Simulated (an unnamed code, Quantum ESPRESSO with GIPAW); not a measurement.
# Solid-state NMR of Li2CO3 by GIPAW

What would the 7Li NMR spectrum of Li2CO3 look like, and which site gives which line?

Method: DFT, PBEsol, plane-wave PAW (pslibrary 1.0.0 recipes), scalar-relativistic, GIPAW; a patched development version of the program, in Quantum ESPRESSO with GIPAW 8.0dev (patched build).

## 1. Starting point

Symmetry: P6_3/mcm, No. 193, hexagonal system. Conventional cell: a = 4.457 Å, b = 4.457 Å, c = 5.125 Å, α = 90.00°, β = 90.00°, γ = 120.00°. Nearest to O lie 1 C at 1.29 Å and 4 Li at 2.04 Å. Nearest to C lie 3 O at 1.29 Å. Nearest to Li lie 6 O at 2.04 Å. Farther neighbours and most contacts between anions are not listed.

Structure file:

```cif
data_structure
_symmetry_space_group_name_H-M 'P6_3/mcm'
_symmetry_Int_Tables_number 193
_cell_length_a 4.4568
_cell_length_b 4.4568
_cell_length_c 5.1254
_cell_angle_alpha 90.000
_cell_angle_beta 90.000
_cell_angle_gamma 120.000
_cell_volume 88.17
loop_
_atom_site_label
_atom_site_type_symbol
_atom_site_symmetry_multiplicity
_atom_site_Wyckoff_symbol
_atom_site_fract_x
_atom_site_fract_y
_atom_site_fract_z
_atom_site_occupancy
O1 O 6 g 0.00000 0.71039 0.75000 1
C1 C 2 a 0.00000 0.00000 0.75000 1
Li1 Li 4 d 0.33333 0.66667 0.50000 1
```

The cell is an entry of the Crystallography Open Database; it need not be the form that is stable at ambient conditions.

This structure had its atoms relaxed beforehand (DFT, PBEsol, plane-wave PAW (pslibrary 1.0.0 recipes), Quantum ESPRESSO with GIPAW), starting from the database entry, since shieldings follow bond lengths closely.

## 2. Self-consistent run

GIPAW is a response on top of the ground state, so the wavefunctions come first. Their errors pass straight into the induced current, hence the tight threshold. No empty states are asked for: the response is solved without them. The mesh has a spacing of 0.33 Å⁻¹ at most. The PAW files were made with ld1.x from the pslibrary 1.0.0 recipes, with GIPAW reconstruction switched on.

scf.in

```
&control
  calculation = 'scf'
  prefix = 'x'
  outdir = './tmp/'
  pseudo_dir = './'
/
&system
  ibrav = 0
  nat = 12
  ntyp = 3
  ecutwfc = 55
  ecutrho = 330
  nbnd = 28
/
&electrons
  conv_thr = 1.0d-10
  mixing_beta = 0.7
  electron_maxstep = 100
/
ATOMIC_SPECIES
  O 15.999 O.pbesol-n-kjpaw_psl.1.0.0-gipaw.UPF
  C 12.011 C.pbesol-n-kjpaw_psl.1.0.0-gipaw.UPF
  Li 6.940 Li.pbesol-sl-kjpaw_psl.1.0.0-gipaw.UPF
CELL_PARAMETERS angstrom
  4.45679913 0.00000000 0.00000000
  -2.22839956 3.85970126 0.00000000
  0.00000000 0.00000000 5.12540000
ATOMIC_POSITIONS crystal
  O 0.00000000 0.71039093 0.75000000
  O 0.71039093 0.71039093 0.25000000
  O 0.71039093 -0.00000000 0.75000000
  O -0.00000000 0.28960907 0.25000000
  O 0.28960907 0.28960907 0.75000000
  O 0.28960907 0.00000000 0.25000000
  C -0.00000000 -0.00000000 0.75000000
  C 0.00000000 0.00000000 0.25000000
  Li 0.33333333 0.66666667 0.50000000
  Li 0.66666667 0.33333333 -0.00000000
  Li 0.66666667 0.33333333 0.50000000
  Li 0.33333333 0.66666667 0.00000000
K_POINTS automatic
  5 5 4 0 0 0
```

Started as:

```bash
$ mpirun -np 4 pw.x -nk 4 -in scf.in > scf.out
```

Log:

```text
using ibrav=0 with symmetry is DISCOURAGED, use correct ibrav instead

     bravais-lattice index     =            0
     lattice parameter (alat)  =       8.4221  a.u.
     unit-cell volume          =     594.9783 (a.u.)^3
     number of atoms/cell      =           12
     number of atomic types    =            3
     number of electrons       =        56.00
     number of Kohn-Sham states=           28
     kinetic-energy cutoff     =      55.0000  Ry
     charge density cutoff     =     330.0000  Ry
     scf convergence threshold =      1.0E-10
     mixing beta               =       0.7000
     number of iterations used =            8  plain     mixing
     Exchange-correlation= SLA-PW-PSX-PSC
                           (   1   4  10   8   0   0   0)
[...]
O                 6.00    15.99900     O ( 1.00)
     C                 4.00    12.01100     C ( 1.00)
     Li                3.00     6.94000     Li( 1.00)

     24 Sym. Ops., with inversion, found (12 have fractional translation)
[...]
number of k points=    15
[...]
Dense  grid:    60147 G-vectors     FFT dimensions: (  50,  50,  60)

     Smooth grid:    32757 G-vectors     FFT dimensions: (  40,  40,  48)

     Check: negative core charge=   -0.000008

     Initial potential from superposition of free atoms

     starting charge      55.9807, renormalised to      56.0000
     Starting wfcs are   52 randomized atomic wfcs

     Self-consistent Calculation

     iteration #  1     ecut=    55.00 Ry     beta= 0.70
     Davidson diagonalization with overlap
     ethr =  1.00E-02,  avg # of iterations =  2.0

     total energy              =    -342.46052268 Ry
     estimated scf accuracy    <       1.95353573 Ry

     iteration #  2     ecut=    55.00 Ry     beta= 0.70
     Davidson diagonalization with overlap
     ethr =  3.49E-03,  avg # of iterations =  7.9

     total energy              =    -343.43862684 Ry
     estimated scf accuracy    <       1.11404373 Ry

     iteration #  3     ecut=    55.00 Ry     beta= 0.70
     Davidson diagonalization with overlap
     ethr =  1.99E-03,  avg # of iterations =  3.1

     total energy              =    -343.36886704 Ry
     estimated scf accuracy    <       0.23801903 Ry

[...]
c_bands: 6 eigenvalues not converged on the other pools
[...]
total energy              =    -343.66440243 Ry
[...]
iteration # 39     ecut=    55.00 Ry     beta= 0.70
     Davidson diagonalization with overlap
     ethr =  7.61E-12,  avg # of iterations =  1.9

     total energy              =    -343.66440243 Ry
     estimated scf accuracy    <          3.5E-09 Ry

     iteration # 40     ecut=    55.00 Ry     beta= 0.70
     Davidson diagonalization with overlap
     ethr =  6.27E-12,  avg # of iterations =  6.0

     End of self-consistent calculation
     [one-electron energies left out]

!    total energy              =    -343.66440243 Ry
     total all-electron energy =     -1112.396286 Ry
     estimated scf accuracy    <          5.2E-11 Ry

     The total energy is the sum of the following terms:
     one-electron contribution =     -83.42434894 Ry
     hartree contribution      =      68.55099734 Ry
     xc contribution           =     -68.20752776 Ry
     ewald contribution        =    -194.13235546 Ry
     one-center paw contrib.   =     -66.45116760 Ry

     convergence has been achieved in  40 iterations
[...]
JOB DONE.
```

It took 51 s on 4 MPI ranks of Arm Neoverse V1, shared host; peak memory 0.41 GiB; 3.4 min of CPU time.

It converged in 40 cycles to an estimated accuracy of 5e-11 Ry, on 15 irreducible k-points.

## 3. GIPAW: job nmr

A uniform field breaks periodicity, so gipaw.x applies it as a wave of small q and takes the limit. It solves for the first-order states, builds the induced current and gets the field at each nucleus by Biot–Savart; the PAW spheres add what the smooth waves miss near the nuclei. pawproj makes the reconstruction use the PAW data sets' own projectors.

nmr.in

```
&inputgipaw
  job = 'nmr'
  prefix = 'x'
  tmp_dir = './tmp/'
  restart_mode = 'from_scratch'
  verbosity = 'low'
  q_gipaw = 0.01
  spline_ps = .true.
  conv_threshold = 1.0d-11
  use_nmr_macroscopic_shape = .false.
  pawproj(1) = .true.
  pawproj(2) = .true.
  pawproj(3) = .true.
/
```

Started as:

```bash
$ mpirun -np 4 gipaw.x -in nmr.in > nmr.out
```

Log:

```text
[banner, memory and clock lines left out]
[a note of our patched build left out]

     Parallelizing q-star over 1 images

     IMPORTANT: XC functional enforced from input :
     Exchange-correlation= PBESOL
                           (   1   4  10   8   0   0   0)
     Any further DFT definition will be discarded
     Please, verify this is what you really want

     Check: negative core charge=   -0.000008
[...]
WARNING: some symmetry operations do not permute x, y and z, so the susceptibility and the shape term are
     wrong: all shieldings move alike (in wurtzite BN nosym gave 13 and 6 ppm more at 3 and 6 points an axis).
     Run pw.x with nosym, and raise the mesh until the susceptibility stays

     alpha_pv=     84.9962 eV

     spline_ps is .false., expect some extrapolation errors

     q-space interpolation up to    66.00 Rydberg

     GIPAW job: nmr
     NMR macroscopic correction: no
[...]
Computing the magnetic susceptibility     isolve=0    ethr=  0.1000E-10
     Starting from scratch
     k-point #    1 of    15      pool #  1    cpu time:       0.7
[...]
End of magnetic susceptibility calculation

     f-sum rule (1st term):
           -48.4433          0.0000          0.0000
             0.0000        -48.4433         -0.0000
             0.0000         -0.0000        -48.4774

     f-sum rule (2nd term):
            -0.9251          0.0000          0.0000
             0.0000         -0.9251         -0.0000
             0.0000         -0.0000         -0.8918

     f-sum rule (should be   -49.3657):
           -49.3684          0.0000          0.0000
             0.0000        -49.3684         -0.0000
             0.0000         -0.0000        -49.3691

[... susceptibilities left out ...]
     Contributions to the NMR chemical shifts: -------------------------------

     Macroscopic shape contribution in ppm:                    0.00
             0.0000          0.0000          0.0000
             0.0000          0.0000          0.0000
             0.0000          0.0000          0.0000

     Core contribution in ppm:

     Atom  1  O   pos: ( -0.355195  0.615217  0.862514)  core sigma:         270.50
     Atom  2  O   pos: (  0.355195  0.615217  0.287505)  core sigma:         270.50
     Atom  3  O   pos: (  0.710391  0.000000  0.862514)  core sigma:         270.50
     Atom  4  O   pos: ( -0.144805  0.250809  0.287505)  core sigma:         270.50
     Atom  5  O   pos: (  0.144805  0.250809  0.862514)  core sigma:         270.50
     Atom  6  O   pos: (  0.289609  0.000000  0.287505)  core sigma:         270.50
     Atom  7  C   pos: (  0.000000  0.000000  0.862514)  core sigma:         199.99
     Atom  8  C   pos: (  0.000000  0.000000  0.287505)  core sigma:         199.99
     Atom  9  Li  pos: ( -0.000000  0.577350  0.575009)  core sigma:           0.00
     Atom 10  Li  pos: (  0.500000  0.288675  0.000000)  core sigma:           0.00
     Atom 11  Li  pos: (  0.500000  0.288675  0.575009)  core sigma:           0.00
     Atom 12  Li  pos: ( -0.000000  0.577350  0.000000)  core sigma:           0.00

     Bare contribution in ppm:

     Atom  1  O   pos: ( -0.355195  0.615217  0.862514)  bare sigma:           8.54
[...]
Atom  2  O   pos: (  0.355195  0.615217  0.287505)  bare sigma:           8.54
[...]
Atom  3  O   pos: (  0.710391  0.000000  0.862514)  bare sigma:           8.54
[...]
Atom  4  O   pos: ( -0.144805  0.250809  0.287505)  bare sigma:           8.54
[...]
Atom  5  O   pos: (  0.144805  0.250809  0.862514)  bare sigma:           8.54
[...]
Atom  6  O   pos: (  0.289609  0.000000  0.287505)  bare sigma:           8.54
[...]
Atom  7  C   pos: (  0.000000  0.000000  0.862514)  bare sigma:         -86.74
[...]
Atom  8  C   pos: (  0.000000  0.000000  0.287505)  bare sigma:         -86.74
[...]
Atom  9  Li  pos: ( -0.000000  0.577350  0.575009)  bare sigma:          12.89
[...]
Atom 10  Li  pos: (  0.500000  0.288675  0.000000)  bare sigma:          12.89
[...]
Atom 11  Li  pos: (  0.500000  0.288675  0.575009)  bare sigma:          12.89
[...]
Atom 12  Li  pos: ( -0.000000  0.577350  0.000000)  bare sigma:          12.89
[...]
Diamagnetic contribution in ppm:

     Atom  1  O   pos: ( -0.355195  0.615217  0.862514)  dia sigma:          17.99
[...]
Atom  2  O   pos: (  0.355195  0.615217  0.287505)  dia sigma:          17.99
[...]
Atom  3  O   pos: (  0.710391  0.000000  0.862514)  dia sigma:          17.99
[...]
Atom  4  O   pos: ( -0.144805  0.250809  0.287505)  dia sigma:          17.99
[...]
Atom  5  O   pos: (  0.144805  0.250809  0.862514)  dia sigma:          17.99
[...]
Atom  6  O   pos: (  0.289609  0.000000  0.287505)  dia sigma:          17.99
[...]
Atom  7  C   pos: (  0.000000  0.000000  0.862514)  dia sigma:           4.35
[...]
Atom 11  Li  pos: (  0.500000  0.288675  0.575009)  dia sigma:          69.53
[...]
Atom 12  Li  pos: ( -0.000000  0.577350  0.000000)  dia sigma:          69.53
[...]
Paramagnetic contribution in ppm:

     Atom  1  O   pos: ( -0.355195  0.615217  0.862514)  para sigma:         -37.29
[...]
Atom  2  O   pos: (  0.355195  0.615217  0.287505)  para sigma:         -37.29
[...]
Atom  3  O   pos: (  0.710391  0.000000  0.862514)  para sigma:         -37.29
[...]
Atom  4  O   pos: ( -0.144805  0.250809  0.287505)  para sigma:         -37.29
[...]
Atom  5  O   pos: (  0.144805  0.250809  0.862514)  para sigma:         -37.29
[...]
Atom  6  O   pos: (  0.289609  0.000000  0.287505)  para sigma:         -37.29
[...]
Atom  7  C   pos: (  0.000000  0.000000  0.862514)  para sigma:        -100.05
[...]
Atom  8  C   pos: (  0.000000  0.000000  0.287505)  para sigma:        -100.05
[...]
Atom  9  Li  pos: ( -0.000000  0.577350  0.575009)  para sigma:          -1.74
[...]
Atom 10  Li  pos: (  0.500000  0.288675  0.000000)  para sigma:          -1.74
[...]
Atom 11  Li  pos: (  0.500000  0.288675  0.575009)  para sigma:          -1.74
[...]
Atom 12  Li  pos: ( -0.000000  0.577350  0.000000)  para sigma:          -1.74
[...]
Paramagnetic US occ-occ contribution in ppm:

     Atom  1  O   pos: ( -0.355195  0.615217  0.862514)  para_oo sigma:          -2.05
[...]
Atom  2  O   pos: (  0.355195  0.615217  0.287505)  para_oo sigma:          -2.05
[...]
Atom  3  O   pos: (  0.710391  0.000000  0.862514)  para_oo sigma:          -2.05
[...]
Atom  4  O   pos: ( -0.144805  0.250809  0.287505)  para_oo sigma:          -2.05
[...]
Atom  5  O   pos: (  0.144805  0.250809  0.862514)  para_oo sigma:          -2.05
[...]
Atom  6  O   pos: (  0.289609  0.000000  0.287505)  para_oo sigma:          -2.05
[...]
Atom  7  C   pos: (  0.000000  0.000000  0.862514)  para_oo sigma:          -0.55
[...]
Atom  8  C   pos: (  0.000000  0.000000  0.287505)  para_oo sigma:          -0.55
[...]
Atom  9  Li  pos: ( -0.000000  0.577350  0.575009)  para_oo sigma:          -0.00
[...]
Atom 10  Li  pos: (  0.500000  0.288675  0.000000)  para_oo sigma:          -0.00
[...]
Atom 11  Li  pos: (  0.500000  0.288675  0.575009)  para_oo sigma:          -0.00
[...]
Atom 12  Li  pos: ( -0.000000  0.577350  0.000000)  para_oo sigma:          -0.00
[...]
Paramagnetic US L_R Q_R contribution in ppm:

     Atom  1  O   pos: ( -0.355195  0.615217  0.862514)  para_lq sigma:        -213.79
[...]
Atom  2  O   pos: (  0.355195  0.615217  0.287505)  para_lq sigma:        -213.79
[...]
Atom  3  O   pos: (  0.710391  0.000000  0.862514)  para_lq sigma:        -213.79
[...]
Atom  4  O   pos: ( -0.144805  0.250809  0.287505)  para_lq sigma:        -213.79
[...]
Atom  5  O   pos: (  0.144805  0.250809  0.862514)  para_lq sigma:        -213.79
[...]
Atom  6  O   pos: (  0.289609  0.000000  0.287505)  para_lq sigma:        -213.79
[...]
Atom  7  C   pos: (  0.000000  0.000000  0.862514)  para_lq sigma:         -29.30
[...]
Atom  8  C   pos: (  0.000000  0.000000  0.287505)  para_lq sigma:         -29.30
[...]
Atom  9  Li  pos: ( -0.000000  0.577350  0.575009)  para_lq sigma:          -0.19
[...]
Atom 10  Li  pos: (  0.500000  0.288675  0.000000)  para_lq sigma:          -0.19
[...]
Atom 11  Li  pos: (  0.500000  0.288675  0.575009)  para_lq sigma:          -0.19
[...]
Atom 12  Li  pos: ( -0.000000  0.577350  0.000000)  para_lq sigma:          -0.19
[...]
Total NMR chemical shifts in ppm: ---------------------------------------
     (adopting the Simpson convention for anisotropy and asymmetry)-----------

     Atom  1  O   pos: ( -0.355195  0.615217  0.862514)  Total sigma:          43.91
           -60.5300        -60.4669         -0.0000
           -60.4669          9.2911          0.0000
            -0.0000          0.0000        182.9580

     O       1    anisotropy:   -209.02    eta:    0.9958
[...]
Atom  2  O   pos: (  0.355195  0.615217  0.287505)  Total sigma:          43.91
[... its tensor is left out ...]
     Atom  3  O   pos: (  0.710391  0.000000  0.862514)  Total sigma:          43.91
[... its tensor is left out ...]
     Atom  4  O   pos: ( -0.144805  0.250809  0.287505)  Total sigma:          43.91
[... its tensor is left out ...]
     Atom  5  O   pos: (  0.144805  0.250809  0.862514)  Total sigma:          43.91
[... its tensor is left out ...]
     Atom  6  O   pos: (  0.289609  0.000000  0.287505)  Total sigma:          43.91
[... its tensor is left out ...]
     Atom  7  C   pos: (  0.000000  0.000000  0.862514)  Total sigma:         -12.30
           -39.3862          0.0000         -0.0000
             0.0000        -39.3862          0.0000
            -0.0000          0.0000         41.8601

     C       7    anisotropy:     81.25    eta:    0.0000
[...]
Atom  8  C   pos: (  0.000000  0.000000  0.287505)  Total sigma:         -12.30
[... its tensor is left out ...]
     Atom  9  Li  pos: ( -0.000000  0.577350  0.575009)  Total sigma:          80.49
            80.8262         -0.0000          0.0000
            -0.0000         80.8262          0.0000
             0.0000          0.0000         79.8172

     Li      9    anisotropy:     -1.01    eta:    0.0000
[...]
Atom 10  Li  pos: (  0.500000  0.288675  0.000000)  Total sigma:          80.49
[... its tensor is left out ...]
     Atom 11  Li  pos: (  0.500000  0.288675  0.575009)  Total sigma:          80.49
[... its tensor is left out ...]
     Atom 12  Li  pos: ( -0.000000  0.577350  0.000000)  Total sigma:          80.49
[... its tensor is left out ...]
```

The job ended after 6.4 min (4 MPI ranks; peak memory 0.37 GiB; 26 min of CPU time).

The f-sum rule is met to 0.0034 of 49.4 (0.007 %). Converged shieldings require that this miss be small, but a small miss does not prove them. gipaw.x warns that with these symmetry operations the susceptibility and the shape term are unreliable; the other terms are not touched.

From the symmetric part of each tensor, with principal values σ11 ≤ σ22 ≤ σ33: σ_iso is their mean, the span is σ33 − σ11 and the skew 3(σ_iso − σ22)/span. (gipaw.x prints an anisotropy in another convention.)

```
site  atom no.  atoms in cell  σ_iso (ppm)  span (ppm)   skew
   O         1              6         43.9       278.4   0.00
   C         7              2        -12.3        81.2   1.00
  Li         9              4        80.49        1.01  -1.00
```

The macroscopic shape term is switched off. For a spherical sample the valence susceptibility of this run would add about 7 ppm to every site, a rough estimate, since the susceptibility converges slowly and lacks part of the PAW terms, above all in hexagonal and trigonal cells. Differences within the crystal don't depend on it, but shieldings of different compounds can't be compared to better than a few ppm without it.

An axis of order three or more runs through C and Li, so two principal values coincide and the skew is ±1. In this run the largest span is that of O (site symmetry m2m), with principal values -95.4, 44.2 and 183.0 ppm. On O the middle shielded direction lies along its short bond to C.

How the isotropic values are made up (ppm). The core part is that of the free atom's core; bare is the current of the smooth valence states; the last two are what the PAW spheres add to the diamagnetic and the paramagnetic current:

```
site   core   bare  reconstruction, dia  reconstruction, para
   O  270.5    8.5                 18.0                -253.1
   C  200.0  -86.7                  4.4                -129.9
  Li    0.0   12.9                 69.5                  -1.9
```

(Continued in part 2 of 2.)

[Banner, clock, file and message-heading lines were taken out of the pw.x and gipaw.x logs.]

[Logs are printed without paths, hosts, clocks, repeated set-up lines and the standing remarks that a program may print on its own settings, such as how far it seeks lower states.]

[Hosts, paths, dates, database ids (printed as entryN), source tags and the programs' standing remarks are cut or masked in the printed files.]

[Where no reference line passes its bar on scatter, no shift is given, so a measured shift of this compound may stand uncompared.]
